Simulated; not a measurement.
# Direct or indirect: MoSe2 (P6_3/mmc)

```
CELL_PARAMETERS angstrom
3.28800 0.00000 0.00000
-1.64400 2.84749 0.00000
0.00000 0.00000 12.90000
ATOMIC_POSITIONS crystal
Mo 0.66667 0.33333 0.75000
Mo 0.33333 0.66667 0.25000
Se 0.66667 0.33333 0.37500
Se 0.33333 0.66667 0.87500
Se 0.66667 0.33333 0.12500
Se 0.33333 0.66667 0.62500
```

Method: PBE, independent particles, without spin-orbit coupling, line width 0.1 eV (Gaussian). The band structure gives a fundamental gap of 0.86 eV. The spectrum of vertical transitions near the edge:

| E (eV) | Im ε, E ∥ xy | Im ε, E ∥ z |
| --- | --- | --- |
| 0.36 | 0.00 | 0.00 |
| 0.48 | 0.00 | 0.00 |
| 0.60 | 0.00 | 0.00 |
| 0.72 | 0.00 | 0.00 |
| 0.84 | 0.00 | 0.00 |
| 0.96 | 0.00 | 0.00 |
| 1.08 | 0.00 | 0.00 |
| 1.20 | 0.01 | 0.00 |
| 1.32 | 0.66 | 0.00 |
| 1.44 | 3.79 | 0.00 |
| 1.56 | 7.51 | 0.01 |
| 1.68 | 8.34 | 0.01 |
| 1.80 | 7.96 | 0.02 |
| 1.92 | 7.88 | 0.04 |
| 2.04 | 8.73 | 0.42 |
| 2.16 | 13.33 | 2.53 |
| 2.28 | 20.83 | 5.72 |
| 2.40 | 25.64 | 8.32 |
| 2.52 | 25.96 | 7.01 |
| 2.64 | 26.54 | 5.86 |

Q: Is the gap direct or indirect, and about where do vertical transitions set in?

A: Indirect, by the band path, whose least direct gap is 1.38 eV. The curves fit this: they stay near zero above 0.86 eV and rise only from about 1.4 eV, though a forbidden direct transition would look alike. Lines are broadened by 0.1 eV, which spreads the edge, and phonons, which would give weak absorption from the fundamental gap up, are left out.

Wall times of the underlying runs (PBE, MoSe2, 6 atoms, k-mesh 8×8×2, cutoff 420 eV), all on 4 threads of Arm Neoverse V2, shared host:

| run | dense mesh | wall time |
| --- | --- | --- |
| SCF and bands | – | 4.5 s |
| SCF and optical response | 9×9×2 | 96 s |

[Logs are printed without paths, hosts, clocks, repeated set-up lines and the standing remarks that a program may print on its own settings, such as how far it seeks lower states.]
